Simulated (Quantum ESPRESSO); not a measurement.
## E(M) of MnPd

How stiff is the total moment of MnPd, and does E(M) have further minima?

Calculated with Quantum ESPRESSO 7.5; PBE; plane waves with GBRV 1.5 PBE potentials, no spin-orbit coupling.

### 1. The starting structure

It takes space group P4/mmm (No. 123, tetragonal). The conventional cell has a = 2.877 Å, b = 2.877 Å, c = 3.585 Å, α = 90.00°, β = 90.00°, γ = 90.00°. Nearest to Mn lie 8 Pd at 2.71 Å and 4 Mn at 2.88 Å. Nearest to Pd lie 8 Mn at 2.71 Å and 4 Pd at 2.88 Å. Farther neighbours are not listed.

The cell comes from the Crystallography Open Database.

### 2. The free run

Input file pw.in:

```
&CONTROL
  calculation = 'scf'
  prefix = 'pwscf'
  outdir = './tmp'
  pseudo_dir = './pseudo'
  disk_io = 'nowf'
/
&SYSTEM
  ibrav = 0
  nat = 2
  ntyp = 2
  ecutwfc = 40
  ecutrho = 280
  nbnd = 24
  occupations = 'smearing'
  smearing = 'fd'
  degauss = 0.00999582
  nspin = 2
  starting_magnetization(1) = 0.2333
  starting_magnetization(2) = 0
/
&ELECTRONS
  conv_thr = 4d-09
  electron_maxstep = 150
  mixing_beta = 0.3
/
ATOMIC_SPECIES
Mn     54.9380 mn_pbe_v1.5.uspp.F.UPF
Pd    106.4200 pd_pbe_v1.4.uspp.F.UPF
CELL_PARAMETERS bohr
   5.4367420605    0.0000000000    0.0000000000
   0.0000000000    5.4367420605    0.0000000000
   0.0000000000    0.0000000000    6.7746681568
ATOMIC_POSITIONS crystal
Mn      0.0000000000    0.0000000000    0.0000000000
Pd      0.5000000000    0.5000000000    0.5000000000
K_POINTS automatic
10 10 10 0 0 0
```

Launch:

```
OMP_NUM_THREADS=1 mpirun -n 2 pw.x -nk 2 -in pw.in > pw.out
```

The program printed:

```text
Program PWSCF v.7.5 starts

     Message from routine setup:
     using ibrav=0 with symmetry is DISCOURAGED, use correct ibrav instead

     K-points division:     npool     =       2
     Subspace diagonalization in iterative solution of the eigenvalue problem:

     G-vector sticks info
     --------------------
     sticks:   dense  smooth     PW     G-vecs:    dense   smooth      PW
     Sum         665     373    121                15821     6855    1263

     Using Slab Decomposition

     bravais-lattice index     =            0
     lattice parameter (alat)  =       5.4367  a.u.
     unit-cell volume          =     200.2468 (a.u.)^3
     number of atoms/cell      =            2
     number of atomic types    =            2
     number of electrons       =        31.00
     number of Kohn-Sham states=           24
     kinetic-energy cutoff     =      40.0000  Ry
     charge density cutoff     =     280.0000  Ry
     scf convergence threshold =      4.0E-09
     mixing beta               =       0.3000
     number of iterations used =            8  plain     mixing
     Exchange-correlation=  SLA  PW   PBX  PBC
                           (   1   4   3   4   0   0   0)

     celldm(1)=   5.436742  celldm(2)=   0.000000  celldm(3)=   0.000000
     celldm(4)=   0.000000  celldm(5)=   0.000000  celldm(6)=   0.000000

     crystal axes: (cart. coord. in units of alat)
               a(1) = (   1.000000   0.000000   0.000000 )
               a(2) = (   0.000000   1.000000   0.000000 )
               a(3) = (   0.000000   0.000000   1.246090 )

     reciprocal axes: (cart. coord. in units 2 pi/alat)
               b(1) = (  1.000000  0.000000  0.000000 )
               b(2) = (  0.000000  1.000000  0.000000 )
               b(3) = (  0.000000  0.000000  0.802510 )

     PseudoPot. # 1 for Mn read from file:
     mn_pbe_v1.5.uspp.F.UPF
     Pseudo is Ultrasoft + core correction, Zval = 15.0
     Generated by new atomic code, or converted to UPF format
     Using radial grid of  859 points,  6 beta functions with:
                l(1) =   0
                l(2) =   0
                l(3) =   1
                l(4) =   1
                l(5) =   2
                l(6) =   2
     Q(r) pseudized with  8 coefficients,  rinner =    0.950   0.950   0.950
                                                       0.950   0.950

     PseudoPot. # 2 for Pd read from file:
     pd_pbe_v1.4.uspp.F.UPF
     Pseudo is Ultrasoft + core correction, Zval = 16.0
     Generated by new atomic code, or converted to UPF format
     Using radial grid of  887 points,  6 beta functions with:
                l(1) =   0
                l(2) =   0
                l(3) =   1
                l(4) =   1
                l(5) =   2
                l(6) =   2
     Q(r) pseudized with  8 coefficients,  rinner =    1.130   1.130   1.130
                                                       1.130   1.130

     atomic species   valence    mass     pseudopotential
     Mn               15.00    54.93800     Mn( 1.00)
     Pd               16.00   106.42000     Pd( 1.00)

     Starting magnetic structure
     atomic species   magnetization
     Mn              0.233
     Pd              0.000

     16 Sym. Ops., with inversion, found

   Cartesian axes

     site n.     atom                  positions (alat units)
         1        Mn     tau(   1) = (   0.0000000   0.0000000   0.0000000  )
         2        Pd     tau(   2) = (   0.5000000   0.5000000   0.6230448  )

     number of k points=   126  Fermi-Dirac smearing, width (Ry)=  0.0100

     Number of k-points >= 100: set verbosity='high' to print them.

     Dense  grid:    15821 G-vectors     FFT dimensions: (  30,  30,  40)

     Smooth grid:     6855 G-vectors     FFT dimensions: (  24,  24,  27)

     Check: negative core charge=   -0.000035
     Generating pointlists ...
     new r_m :   0.3888 (alat units)  2.1136 (a.u.) for type    1
     new r_m :   0.3888 (alat units)  2.1136 (a.u.) for type    2

     Initial potential from superposition of free atoms

     starting charge      29.9999, renormalised to      31.0000

     negative rho (up, down):  4.085E-02 4.092E-02
     Starting wfcs are   25 randomized atomic wfcs

     Self-consistent Calculation

     iteration #  1     ecut=    40.00 Ry     beta= 0.30
     Davidson diagonalization with overlap
     ethr =  1.00E-02,  avg # of iterations =  4.2

     negative rho (up, down):  4.033E-02 4.040E-02

     total energy              =    -408.93517641 Ry
     estimated scf accuracy    <       4.03140259 Ry

     total magnetization       =     2.59 Bohr mag/cell
     absolute magnetization    =     2.73 Bohr mag/cell

     iteration #  2     ecut=    40.00 Ry     beta= 0.30
     Davidson diagonalization with overlap
     ethr =  1.00E-02,  avg # of iterations =  2.0

     negative rho (up, down):  4.092E-02 4.097E-02

     total energy              =    -409.42668841 Ry
     estimated scf accuracy    <       3.65716826 Ry

     total magnetization       =     2.59 Bohr mag/cell
     absolute magnetization    =     2.63 Bohr mag/cell

     iteration #  3     ecut=    40.00 Ry     beta= 0.30
     Davidson diagonalization with overlap
     ethr =  1.00E-02,  avg # of iterations =  1.2

     negative rho (up, down):  4.109E-02 4.096E-02

     total energy              =    -409.90743847 Ry
     estimated scf accuracy    <       0.13316615 Ry

     total magnetization       =     3.98 Bohr mag/cell
     absolute magnetization    =     4.01 Bohr mag/cell

     [... further iterations left out ...]

     iteration # 10     ecut=    40.00 Ry     beta= 0.30
     Davidson diagonalization with overlap
     ethr =  1.01E-07,  avg # of iterations =  1.5

     negative rho (up, down):  4.184E-02 4.143E-02

     total energy              =    -409.93944561 Ry
     estimated scf accuracy    <       0.00000668 Ry

     total magnetization       =     4.34 Bohr mag/cell
     absolute magnetization    =     4.43 Bohr mag/cell

     iteration # 11     ecut=    40.00 Ry     beta= 0.30
     Davidson diagonalization with overlap
     ethr =  2.15E-08,  avg # of iterations =  1.0

     negative rho (up, down):  4.183E-02 4.143E-02

     total energy              =    -409.93944639 Ry
     estimated scf accuracy    <       0.00000008 Ry

     total magnetization       =     4.34 Bohr mag/cell
     absolute magnetization    =     4.43 Bohr mag/cell

     iteration # 12     ecut=    40.00 Ry     beta= 0.30
     Davidson diagonalization with overlap
     ethr =  2.63E-10,  avg # of iterations =  2.0

     negative rho (up, down):  4.183E-02 4.143E-02

     total energy              =    -409.93944643 Ry
     estimated scf accuracy    <          8.4E-09 Ry

     total magnetization       =     4.34 Bohr mag/cell
     absolute magnetization    =     4.43 Bohr mag/cell

     iteration # 13     ecut=    40.00 Ry     beta= 0.30
     Davidson diagonalization with overlap
     ethr =  2.70E-11,  avg # of iterations =  2.0

     negative rho (up, down):  4.183E-02 4.143E-02

     Magnetic moment per site  (integrated on atomic sphere of radius R)
     atom   1 (R=0.389)  charge= 13.5446  magn=  3.8779
     atom   2 (R=0.389)  charge= 14.3945  magn=  0.3529

     End of self-consistent calculation

     Number of k-points >= 100: set verbosity='high' to print the bands.

     the Fermi energy is    16.8755 ev

!    total energy              =    -409.93944645 Ry
     estimated scf accuracy    <          1.3E-09 Ry
     smearing contrib. (-TS)   =      -0.00458502 Ry
     internal energy E=F+TS    =    -409.93486143 Ry

     The total energy is F=E-TS. E is the sum of the following terms:
     one-electron contribution =    -146.12945983 Ry
     hartree contribution      =      93.27398292 Ry
     xc contribution           =     -58.06699940 Ry
     ewald contribution        =    -299.01238511 Ry

     total magnetization       =     4.34 Bohr mag/cell
     absolute magnetization    =     4.43 Bohr mag/cell

     convergence has been achieved in  13 iterations

=------------------------------------------------------------------------------=
   JOB DONE.
=------------------------------------------------------------------------------=
```

The job ended after 72 s (2 MPI ranks of Arm Neoverse N1, shared host; peak memory 0.24 GiB; 2.4 min of CPU time).

Spin moment in the atom's sphere by atom:

| atom | spin moment in the atom's sphere (μB) |
| --- | --- |
| Mn1 | 3.88 |
| Pd2 | 0.35 |

Read from the output:

```
smearing term TS       : 0.06238 eV
magnetization          : 4.336 μB
absolute magnetization : 4.433 μB
final state            : ferromagnetic
```

### 3. Moment fixed at 0 μB

The two spin channels are filled to separate Fermi energies, so that the total moment meets the target. Half of the up one less the down one is the slope dE/dM.

Changes to pw.in since step 2:

```diff
@@ -13,3 +13,3 @@
   ecutrho = 280
-  nbnd = 24
+  nbnd = 26
   occupations = 'smearing'
@@ -18,4 +18,5 @@
   nspin = 2
-  starting_magnetization(1) = 0.2333
+  starting_magnetization(1) = 0.0117
   starting_magnetization(2) = 0
+  tot_magnetization = 0
 /
```

The program printed:

```text
     [... lines left out ...]
Program PWSCF v.7.5 starts
     [... lines left out ...]
     number of atoms/cell      =            2
     [... lines left out ...]
     number of electrons       =        31.00 (up:  15.50, down:  15.50)
     number of Kohn-Sham states=           26
     kinetic-energy cutoff     =      40.0000  Ry
     charge density cutoff     =     280.0000  Ry
     scf convergence threshold =      4.0E-09
     [... lines left out ...]
     16 Sym. Ops., with inversion, found
     [... lines left out ...]
     number of k points=   126  Fermi-Dirac smearing, width (Ry)=  0.0100
     [... lines left out ...]
     iteration # 16     ecut=    40.00 Ry     beta= 0.30
     [... lines left out ...]
     Magnetic moment per site  (integrated on atomic sphere of radius R)
     atom   1 (R=0.389)  charge= 13.5773  magn=  0.0004
     atom   2 (R=0.389)  charge= 14.3264  magn= -0.0004
     [... lines left out ...]
     the spin up/dw Fermi energies are    16.4314   16.4326 ev
!    total energy              =    -409.84896022 Ry
     estimated scf accuracy    <          2.5E-09 Ry
     smearing contrib. (-TS)   =      -0.02295216 Ry
     [... lines left out ...]
     total magnetization       =     0.00 Bohr mag/cell
     absolute magnetization    =     0.00 Bohr mag/cell
     convergence has been achieved in  16 iterations
```

Wall time 91 s (2 MPI ranks); peak memory 0.24 GiB.

Read from the output:

```
magnetization                                 : 0 μB
absolute magnetization                        : 0 μB
half the difference of the two Fermi energies : -0.6 meV
largest moment                                : 0 μB
```

### 4. Moment fixed at 0.585 μB

Changes to pw.in since step 3:

```diff
@@ -18,5 +18,5 @@
   nspin = 2
-  starting_magnetization(1) = 0.0117
+  starting_magnetization(1) = 0.039
   starting_magnetization(2) = 0
-  tot_magnetization = 0
+  tot_magnetization = 0.585
 /
```

The program printed:

```text
     [... lines left out ...]
Program PWSCF v.7.5 starts
     [... lines left out ...]
     number of atoms/cell      =            2
     [... lines left out ...]
     number of electrons       =        31.00 (up:  15.79, down:  15.21)
     number of Kohn-Sham states=           26
     kinetic-energy cutoff     =      40.0000  Ry
     charge density cutoff     =     280.0000  Ry
     scf convergence threshold =      4.0E-09
     [... lines left out ...]
     16 Sym. Ops., with inversion, found
     [... lines left out ...]
     number of k points=   126  Fermi-Dirac smearing, width (Ry)=  0.0100
     [... lines left out ...]
     iteration # 18     ecut=    40.00 Ry     beta= 0.30
     [... lines left out ...]
     Magnetic moment per site  (integrated on atomic sphere of radius R)
     atom   1 (R=0.389)  charge= 13.5760  magn=  0.6848
     atom   2 (R=0.389)  charge= 14.3277  magn= -0.0790
     [... lines left out ...]
     the spin up/dw Fermi energies are    16.2652   16.6404 ev
!    total energy              =    -409.85395199 Ry
     estimated scf accuracy    <          1.4E-09 Ry
     smearing contrib. (-TS)   =      -0.01977987 Ry
     [... lines left out ...]
     total magnetization       =     0.58 Bohr mag/cell
     absolute magnetization    =     0.84 Bohr mag/cell
     convergence has been achieved in  18 iterations
```

It took 1.8 min on 2 MPI ranks; peak memory 0.24 GiB.

Spin moment in the atom's sphere by atom:

| atom | spin moment in the atom's sphere (μB) |
| --- | --- |
| Mn1 | 0.685 |
| Pd2 | -0.079 |

This step gave:

* magnetization: 0.585 μB
* absolute magnetization: 0.842 μB
* half the difference of the two Fermi energies: -187.6 meV

### 5. Moment fixed at 1.171 μB

Changes to pw.in since step 4:

```diff
@@ -18,5 +18,5 @@
   nspin = 2
-  starting_magnetization(1) = 0.039
+  starting_magnetization(1) = 0.0781
   starting_magnetization(2) = 0
-  tot_magnetization = 0.585
+  tot_magnetization = 1.171
 /
```

The program printed:

```text
     [... lines left out ...]
Program PWSCF v.7.5 starts
     [... lines left out ...]
     number of atoms/cell      =            2
     [... lines left out ...]
     number of electrons       =        31.00 (up:  16.09, down:  14.91)
     number of Kohn-Sham states=           26
     kinetic-energy cutoff     =      40.0000  Ry
     charge density cutoff     =     280.0000  Ry
     scf convergence threshold =      4.0E-09
     [... lines left out ...]
     16 Sym. Ops., with inversion, found
     [... lines left out ...]
     number of k points=   126  Fermi-Dirac smearing, width (Ry)=  0.0100
     [... lines left out ...]
     iteration # 16     ecut=    40.00 Ry     beta= 0.30
     [... lines left out ...]
     Magnetic moment per site  (integrated on atomic sphere of radius R)
     atom   1 (R=0.389)  charge= 13.5740  magn=  1.2850
     atom   2 (R=0.389)  charge= 14.3305  magn= -0.0826
     [... lines left out ...]
     the spin up/dw Fermi energies are    16.1965   16.7345 ev
!    total energy              =    -409.86399602 Ry
     estimated scf accuracy    <          3.5E-09 Ry
     smearing contrib. (-TS)   =      -0.01759445 Ry
     [... lines left out ...]
     total magnetization       =     1.17 Bohr mag/cell
     absolute magnetization    =     1.46 Bohr mag/cell
     convergence has been achieved in  16 iterations
```

Run time: 91 s. Hardware: 2 MPI ranks; peak memory 0.24 GiB.

Numbers from this step:

| Property | Result |
| --- | --- |
| magnetization | 1.171 μB |
| absolute magnetization | 1.462 μB |
| half the difference of the two Fermi energies | -269 meV |
| largest moment | 1.285 μB |

### 6. The curve

The runs not shown differ in the target, the start and the number of states alone. The point at 4.34 μB is the free run, entered with slope zero.

The energy over the lowest by total spin moment:

| total spin moment (μB a cell) | energy over the lowest (meV a cell) |
| --- | --- |
| 0.00 | 1231 |
| 0.58 | 1163 |
| 1.17 | 1027 |
| 1.76 | 855 |
| 2.34 | 661 |
| 2.93 | 441 |
| 3.51 | 210 |
| 4.10 | 27.7 |
| 4.34 | 0 |
| 4.68 | 66.1 |
| 5.27 | 485 |
| 5.85 | 1327 |

The dE/dM by total spin moment:

| total spin moment (μB a cell) | dE/dM (meV/μB) |
| --- | --- |
| 0.00 | -0.611 |
| 0.58 | -188 |
| 1.17 | -269 |
| 1.76 | -313 |
| 2.34 | -353 |
| 2.93 | -395 |
| 3.51 | -377 |
| 4.10 | -207 |
| 4.34 | 0 |
| 4.68 | 376 |
| 5.27 | 1086 |
| 5.85 | 1775 |

Largest site moment against total spin moment:

| total spin moment (μB a cell) | largest site moment (μB) |
| --- | --- |
| 0.00 | 4.0e-4 |
| 0.58 | 0.685 |
| 1.17 | 1.29 |
| 1.76 | 1.84 |
| 2.34 | 2.37 |
| 2.93 | 2.89 |
| 3.51 | 3.36 |
| 4.10 | 3.75 |
| 4.34 | 3.88 |
| 4.68 | 4.05 |
| 5.27 | 4.26 |
| 5.85 | 4.43 |

### 7. Outcome

```
moment of the free run                              : 4.34 μB a cell
energy at zero total moment                         : 1231 meV a cell over the lowest
ΔE/ΔM² from the lowest point to 4.68 and to 4.10 μB : 551 and 487 meV/μB²
```

What this shows: At zero total moment the site moments vanish, so the 1231 meV a cell is the energy of forming them. The points show one minimum alone. The cell holds one seeded atom, so opposed orders, which may lie lower, cannot form in it. Energies are free energies at an electronic temperature of 1580 K, which lowers moments and differences where the moments are itinerant.

[Logs and program files are shortened in this print: banners, set-up blocks, solver, clock and traceback lines can be left out without a mark of their own.]

[Logs are printed without paths, hosts, clocks, repeated set-up lines and the standing remarks that a program may print on its own settings, such as how far it seeks lower states.]

[Hosts, paths, dates, database ids (printed as entryN), source tags and the programs' standing remarks are cut or masked in the printed files.]

[Where a cell is said to come from a database of computed structures, the database is the Materials Project.]
